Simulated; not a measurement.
# The complex V_N-Sr_Al in AlN (P6_3mc) at charge +3, part 2 of 2

Aim: the structure, spin and electronic states of V_N-Sr_Al in AlN (P6_3mc) with charge +3. The model is a cell of 72 host atoms with 1 site emptied and Sr put on another atom's site.

Plane-wave PAW DFT, r2SCAN; relaxation and single points of a defect supercell at fixed charge in a uniform background.

So far: Set-up; Relaxation, r2SCAN.

## (2) Relaxation, r2SCAN (continued)

Level of this step: plane-wave PAW DFT, r2SCAN; relaxation of all atoms of a defect supercell at fixed charge in a uniform background; PAW set soft_1.

The steps of the relaxation:

| step | energy less that of the first step (eV) | largest force component (eV/Å) |
| --- | --- | --- |
| 1 | 0.0000 | 10.2382 |
| 2 | -6.8357 | 3.3807 |
| 3 | -9.2605 | 1.9843 |
| 4 | -10.1336 | 0.9417 |
| 5 | -10.5086 | 0.5590 |
| 6 | -10.6173 | 0.3910 |
| 7 | -10.6362 | 0.1274 |
| 8 | -10.6346 | 0.1526 |
| 9 | -10.6386 | 0.0467 |
| 10 | -10.6390 | 0.0537 |
| 11 | -10.6398 | 0.0568 |
| 12 | -10.6420 | 0.0997 |
| 13 | -10.6484 | 0.1812 |
| 14 | -10.6599 | 0.2145 |
| 15 | -10.6035 | 0.4836 |
| 16 | -10.6690 | 0.0502 |
| 17 | -10.6699 | 0.0182 |

Relaxation steps 8, 15 were tried and not accepted.

The atoms that moved most (Å, from the sites as typed, ahead of the random displacement, the mean shift of all atoms taken out):

| atom | dx | dy | dz | length |
| --- | --- | --- | --- | --- |
| Al33 | -0.003 | -0.004 | -0.788 | 0.788 |
| Sr57 | -0.585 | -0.303 | -0.314 | 0.730 |
| Al34 | -0.448 | 0.229 | 0.208 | 0.545 |
| Al26 | -0.019 | -0.482 | 0.199 | 0.522 |
| N63 | -0.002 | -0.005 | 0.324 | 0.324 |
| N38 | -0.007 | -0.003 | 0.208 | 0.208 |
| Al36 | -0.039 | -0.027 | 0.180 | 0.186 |
| Al61 | 0.109 | 0.065 | -0.032 | 0.130 |

The largest force component ends at 0.0182 eV/Å, within the tolerance of 0.02 eV/Å. The energy fell by 10.67 eV, counted from the randomly displaced start.

The atoms nearest to the centre after the run:

| atom | distance (Å) |
| --- | --- |
| Sr57 | 0.236 |
| N58 | 2.473 |
| N66 | 2.499 |
| N63 | 2.671 |
| Al26 | 2.885 |
| Al34 | 2.906 |
| N59 | 2.912 |
| Al36 | 3.113 |
| Al33 | 3.115 |

## (3) Single point

Defect states can disperse in a cell of this size, so the energy is taken again at a 2×2×2 shifted mesh, on the relaxed structure. This run also reports how far each state near the gap is spread, and the spin density at the nuclei.

The sampling is now a 2×2×2 shifted mesh.

Input file qp3_M1.point/input.yaml:

```yaml
crystal:
  checkpoint: "../qp3_M1.relax.run"
  host: checkpoint
total_charge: 3
basis:
  ecutwfc: 500
  xc_grid: 2
hamiltonian:
  xc: r2scan
  pseudopotentials: { kind: paw, paw: { folder: soft_1 } }
kpoints:
  mp_grid: { grid: [2, 2, 2], shift: [0.5, 0.5, 0.5] }
magnetization:
  spin_polarized: true
  initial_magnetization: 1
  spin_locking: { lock_magnetization: hard }
scf:
  occupations: { method: fermi_dirac, width: 0.01 }
  max_iter: 60
output:
  forces: true
  eigenvalues: true
  charged_corrections:
    epsilon: [4.49, 4.49, 4.72]
    static_epsilon: [8.15, 8.15, 9.65]
    defect_position: [0.666667, 0.5, 0.47]
  eigenstates: { localisation: true }
  populations: true
  efg: {}
checkpoint:
  read: "../qp3_M1.relax.run"
  write: "../qp3_M1.point.run"
  compress: false
  write_wavefunctions: false
  write_every: 100000
```

Run with:

```
dft run input.yaml --threads 4 --pin off --max-ram 15073MiB --backend cpu --events-out ev --progress --plain --runs-dir out
```

Numbers of over 12 decimals in the logs are rounded to 6 here.

What it wrote:

```text
[...]
crystal.checkpoint: the structure is that of <dir>, a `relax` run, at its step 17: its result, under r2scan at a charge of 3 e; 71 atoms read, 0 with a starting moment; crystal.structure_sha256 for this input is
Sr: output.efg is read without spin–orbit coupling, which moves field gradients at and beside such atoms by some per cent and up to a factor of two; PAW files take it under magnetization.noncollinear and magnetization.spin_orbit
[...]
Crystal: 71 atoms, lattice volume = 748.907 Å³
Basis set: ecut = 500 eV, 18913 PW (Γ), exchange–correlation on 144×144×150 points (8 copies of the dense FFT grid, shifted against one another)
Bands: 215, of which v1, the nominal top of the filled ones, is band 144 counted from 1 (143 counted from 0)
Symmetry: 1 space group operations
[...]
k-points: 4 of 8 (time reversal used)
[...]
Stability of the state it starts from, as read at its close in the collinear treatment: not read, because the mixer in use, unlike msr1, does not test its closes by its own steps (another_mixer); its run was given moments
Starting moments: Σ|m| = 1 μB on 71 of 71 sites; this step starts from the density that it was given
[...]
SCF iter  10: F=-36072.985002 eV  HF=-36072.985002 eV  |F-HF|=1.10e-9  |Δ(HF+E_count)|=   3.15e-8  Δρ=1.04e-6 (↑9.43e-7 ↓1.04e-6)  dr2=2.80e-8  dr2_τ=3.40e-10  dr2_m=5.99e-10  M=1.000 μB ∫|m|=1.157 μB  ethr=3.48e-11  ⟨swp⟩=9.8  Hψ=6134  notcnv=0
SCF 1 converged in 10 iterations: F = -36072.985002 eV  dr2 = 2.80e-8
[...]
this state was not tested for a lower state beside it, because the mixer in use, unlike msr1, does not test its closes by its own steps (another_mixer; see scf.mixing.algorithm and scf.lower_state_search)
SCF converged after 10 iterations
Magnetization: 1.0000 μB (144.0000 up, 143.0000 down)
Absolute magnetization: 1.1594 μB (∫|ρ↑−ρ↓|, with the PAW one-centre terms)
[...]
Per-site moments (μB) at R_I (Å): [(2.8108701592382792e-5, 0.772364), (4.280818041762981e-5, 0.772853), (0.00127466, 0.735227), [... 68 left out ...]
Free energy (F): -36072.985002 eV
[...]
Internal energy: -36072.985002 eV  (E = F + TS)
E sigma→0 (E₀):  -36072.985002 eV
Fermi energy:    7.439747 (↑ 8.795741, ↓ 7.439711) eV
[...]
--- Forces (eV/Å), atoms counted from 1 ---
  atom   1  Al     0.01573838    -0.03163245    -0.01557575
  atom   2  Al    -0.02464279     0.00502757    -0.02521158
  [... 23 atoms left out ...]
  atom  26  Al    -0.04054138    -0.06334833    -0.00873621
  [... 6 atoms left out ...]
  atom  33  Al     0.04007763    -0.01811547    -0.01109951
  atom  34  Al    -0.01304208     0.02517296    -0.06537003
  [... 1 atom left out ...]
  atom  36  Al     0.05492258     0.02272732     0.01231179
  [... 5 atoms left out ...]
  atom  42  N      0.00146798    -0.03505366     0.04338253
  [... 14 atoms left out ...]
  atom  57  Sr     0.12421221    -0.03804838     0.06013521
  atom  58  N      0.06608260    -0.03723832     0.01323025
  atom  59  N     -0.04961251    -0.00478214    -0.02708845
  [... 3 atoms left out ...]
  atom  63  N     -0.04870291     0.01451179     0.03708040
  [... 2 atoms left out ...]
  atom  66  N     -0.09650119     0.03764714    -0.05304087
  [... 5 atoms left out ...]
  max |Σ_I F_I| component: 1.31e-2 eV/Å
--- PAW observables at the nuclei: V_zz in 10²¹ V/m², potentials from the cell's mean, atoms counted from 1 ---
  [... 50 lines on atoms farther from the defect left out ...]
  atom  26  Al V_zz =    +9.708438   η = 0.2024   by run symmetry: allowed
            electrostatic potential = -1230.491478 V   contact ρ = 10110.353932 e/Å³   contact ρ_s (e/Å³): all electrons -0.002452, valence -0.002462
  [... 12 lines on atoms farther from the defect left out ...]
  atom  33  Al V_zz =    +6.002277   η = 0.1027   by run symmetry: allowed
[...]
atom  34  Al V_zz =    +9.726817   η = 0.2043   by run symmetry: allowed
[...]
atom  36  Al V_zz =    +0.909184   η = 0.4401   by run symmetry: allowed
[...]
atom  42  N  V_zz =    -1.238706   η = 0.3910   by run symmetry: allowed
[...]
atom  57  Sr V_zz =    -4.969658   η = 0.8602   by run symmetry: allowed
[...]
atom  58  N  V_zz =    -1.223177   η = 0.7911   by run symmetry: allowed
[...]
atom  59  N  V_zz =    +0.910753   η = 0.6804   by run symmetry: allowed
[...]
atom  63  N  V_zz =    +8.836756   η = 0.1025   by run symmetry: allowed
[...]
atom  66  N  V_zz =    -1.246798   η = 0.7435   by run symmetry: allowed
[...]
F Makov-Payne    = n/a  (the rows are of the electrons' constant alone; dft place-levels tells what screens the charge)
[...]
--- Band table (eV; the first three rows and the last of 8) ---
[...]
[... further k-points left out ...]
--- Löwdin populations: 71 sites ---
  site symbol       q [e]    m [muB]
     0     Al      1.8225    -0.0002
     1     Al      1.8137    -0.0001
  [... 23 atoms left out ...]
    25     Al      1.9035     0.0001
  [... 6 atoms left out ...]
    32     Al      1.9067    -0.0016
    33     Al      1.9038     0.0002
  [... 1 atom left out ...]
    35     Al      1.8768    -0.0142
  [... 5 atoms left out ...]
    41      N      6.0390     0.0008
  [... 14 atoms left out ...]
    56     Sr      8.0567     0.0026
    57      N      6.1512     0.0356
    58      N      6.0570     0.0084
  [... 3 atoms left out ...]
    62      N      5.8351     0.6877
  [... 2 atoms left out ...]
    65      N      6.1526     0.0327
  [... 5 atoms left out ...]
  spilling = 0.008864 (of n_electrons = 287.000000)
```

It took 3.5 min on 4 threads of Arm Neoverse V2, shared host; peak memory 4.5 GiB; 13 min of CPU time.

In the SCF lines HF is the Harris–Foulkes energy and dr2 the Hartree energy of the density residual, in eV; the loop may stop once dr2 is under the threshold and the program's other checks hold. Hψ counts applications of the Hamiltonian.

Under r2SCAN at a 2×2×2 shifted mesh the largest force component on this structure is 0.12 eV/Å, so it isn't at rest in these settings.

From eigenstates.tsv, first k-point; energies on the run's zero. The participation number counts the atoms that a state is spread over, of 71; bands count from 0.

| spin | band | energy (eV) | occupation | participation | largest share on | share |
| --- | --- | --- | --- | --- | --- | --- |
| down | 137 | 6.586 | 1.00 | 32.5 | N66 | 0.08 |
| down | 138 | 6.643 | 1.00 | 34.0 | N23 | 0.06 |
| down | 139 | 6.734 | 1.00 | 27.0 | N66 | 0.12 |
| down | 140 | 6.785 | 1.00 | 36.2 | N51 | 0.05 |
| down | 141 | 6.985 | 1.00 | 13.9 | N66 | 0.18 |
| down | 142 | 7.266 | 1.00 | 5.9 | N58 | 0.30 |
| down | 143 | 7.629 | 0.00 | 3.5 | N63 | 0.52 |
| down | 144 | 10.493 | 0.00 | 8.9 | Sr57 | 0.20 |
| down | 145 | 12.080 | 0.00 | 12.7 | Sr57 | 0.20 |
| down | 146 | 12.124 | 0.00 | 12.9 | Sr57 | 0.20 |
| down | 147 | 12.365 | 0.00 | 22.5 | Al34 | 0.13 |
| up | 138 | 6.581 | 1.00 | 35.4 | N66 | 0.07 |
| up | 139 | 6.631 | 1.00 | 33.7 | N23 | 0.06 |
| up | 140 | 6.722 | 1.00 | 24.6 | N66 | 0.13 |
| up | 141 | 6.776 | 1.00 | 33.8 | N58 | 0.06 |
| up | 142 | 6.967 | 1.00 | 15.9 | N58 | 0.17 |
| up | 143 | 7.217 | 1.00 | 5.8 | N58 | 0.29 |
| up | 144 | 10.485 | 0.00 | 8.9 | Sr57 | 0.20 |
| up | 145 | 12.072 | 0.00 | 13.0 | Sr57 | 0.20 |
| up | 146 | 12.115 | 0.00 | 12.4 | Sr57 | 0.20 |
| up | 147 | 12.359 | 0.00 | 22.5 | Al34 | 0.13 |
| up | 148 | 12.619 | 0.00 | 21.7 | Al26 | 0.12 |

Under r2SCAN at the first k-point of a 2×2×2 shifted mesh, the highest filled state is spin down, spread over 6 of 71 atoms, and the lowest empty one, 0.36 eV above it, is spin down, spread over 3 of 71 atoms.

Valence electrons by atom (Löwdin), nearest atoms first, with the excess over far atoms of the same element, which can also hold differences between inequivalent host sites (the log counts sites from 0):

| atom | distance from the centre (Å) | electrons | excess |
| --- | --- | --- | --- |
| Sr57 | 0.24 | 8.057 | - |
| N58 | 2.47 | 6.151 | 0.104 |
| N66 | 2.50 | 6.153 | 0.105 |
| N63 | 2.67 | 5.835 | -0.212 |
| Al26 | 2.88 | 1.904 | 0.066 |
| Al34 | 2.91 | 1.904 | 0.067 |
| N59 | 2.91 | 6.057 | 0.010 |
| Al36 | 3.11 | 1.877 | 0.040 |

The largest moments in the atoms' spheres: N63 0.46, N62 0.07, N70 0.07, N58 0.02, N66 0.02, N38 0.02 μB.

Contact couplings A = (2/3) μ0 ge μB gN μN ρs / (2S h), for each element's most abundant magnetic isotope:

| atom | isotope | distance from the centre (Å) | contact spin density (e/Å³) | A (MHz) |
| --- | --- | --- | --- | --- |
| N63 | 14N | 2.67 | 0.572 | 27.4 |
| Al60 | 27Al | 3.71 | -0.157 | -27.1 |
| Al68 | 27Al | 3.72 | -0.155 | -26.8 |
| Al36 | 27Al | 3.11 | -0.137 | -23.7 |
| Al61 | 27Al | 4.82 | 0.0406 | 7.0 |
| N62 | 14N | 5.27 | 0.102 | 4.9 |
| Sr57 | 87Sr | 0.24 | -0.162 | 4.7 |
| N70 | 14N | 5.27 | 0.0944 | 4.5 |
| Al53 | 27Al | 5.70 | -0.0178 | -3.1 |
| Al69 | 27Al | 5.70 | -0.0171 | -2.9 |

From the caveats of place-levels on the r2SCAN run of this state at a 2×2×2 shifted mesh, each cut to its opening words:

- charge +3 (1 μB): it parts from the run at its places by a charge that spreads by about 1.6 Å along one vector (1.4 Å or more is wide), by its potential at epsilon [4.49, 4.49, [...]
- charge +3 (1 μB): a band-filling correction moves a carrier to the host's band edge, which changes its energy by -0.630 eV
- charge +3 (1 μB): its alignment with the host at atomic sites is doubtful: the mean over the far sites moves by -0.0950 eV from their farther parts to their nearer, more than [...]
- charge +3 (1 μB): the far atoms show a dipole or second moment of the defect's charge, for which the correction takes or leaves out 0.205 eV: further moments aren't read, and [...]
- charge +3 (1 μB): flagged: stability check not made

## (4) What came out

| Quantity | Value |
| --- | --- |
| charge | +3 |
| total moment | 1.00 μB, locked in the input |
| energy gained in the first finished relaxation of this state as set up | 10.67 eV, from the randomly displaced start |
| largest displacement from the ideal sites | 0.79 Å |
| atoms nearest to the centre | Sr 0.24, N 2.47, N 2.50, N 2.67, Al 2.88, Al 2.91, N 2.91 Å |
| highest filled state at the first k-point | spin down, spread over 6 of 71 atoms |
| lowest empty state at the first k-point | 0.36 eV above it, spin down, spread over 3 of 71 atoms |
| largest moment in an atom's sphere | 0.46 μB on N63 |

What this shows: At charge +3 the cell relaxes by 10.67 eV from its start (a figure that depends in part on that start) in its first finished relaxation; after the last one (r2SCAN) atoms stand up to 0.79 Å from the ideal sites; at the first k-point the highest filled state is spread over 6 of 71 atoms and the lowest empty one lies 0.36 eV above it. place-levels (r2SCAN) holds charge +3 at 1 μB, and puts (+3/+2) at -0.26 eV (with band filling) above the valence top, with a gap of 4.88 eV. The energy fell by 10.670 eV from the randomly displaced start; against the sites as typed, Al33 ends farthest off, by 0.79 Å, once the mean shift is taken out. Against a neutral run at the same places, place-levels reads the difference in charge as wide (1.55 Å where it is widest against the cell, wide from 1.40 Å); the carrier so read can be that of either run. Under r2SCAN at a 2×2×2 shifted mesh, the place-levels run that reads this state adds a band-filling term of -0.63 eV, which it does where it finds carriers beyond a band edge of the host. What this leaves open: r2SCAN makes the gap too small and tends to spread out bound carriers; force components of up to 0.12 eV/Å remain in a run at the final settings.

[Logs are printed without paths, hosts, clocks, repeated set-up lines and the standing remarks that a program may print on its own settings, such as how far it seeks lower states.]

[Hosts, paths, dates, database ids (printed as entryN), source tags and the programs' standing remarks are cut or masked in the printed files.]

[A defect's name tells the site on which it was built; relaxed atoms can leave that site.]

[For some hosts the program warned that the k-mesh of the response run may be too coarse for force constants and the static dielectric constant; such warnings are not shown here.]
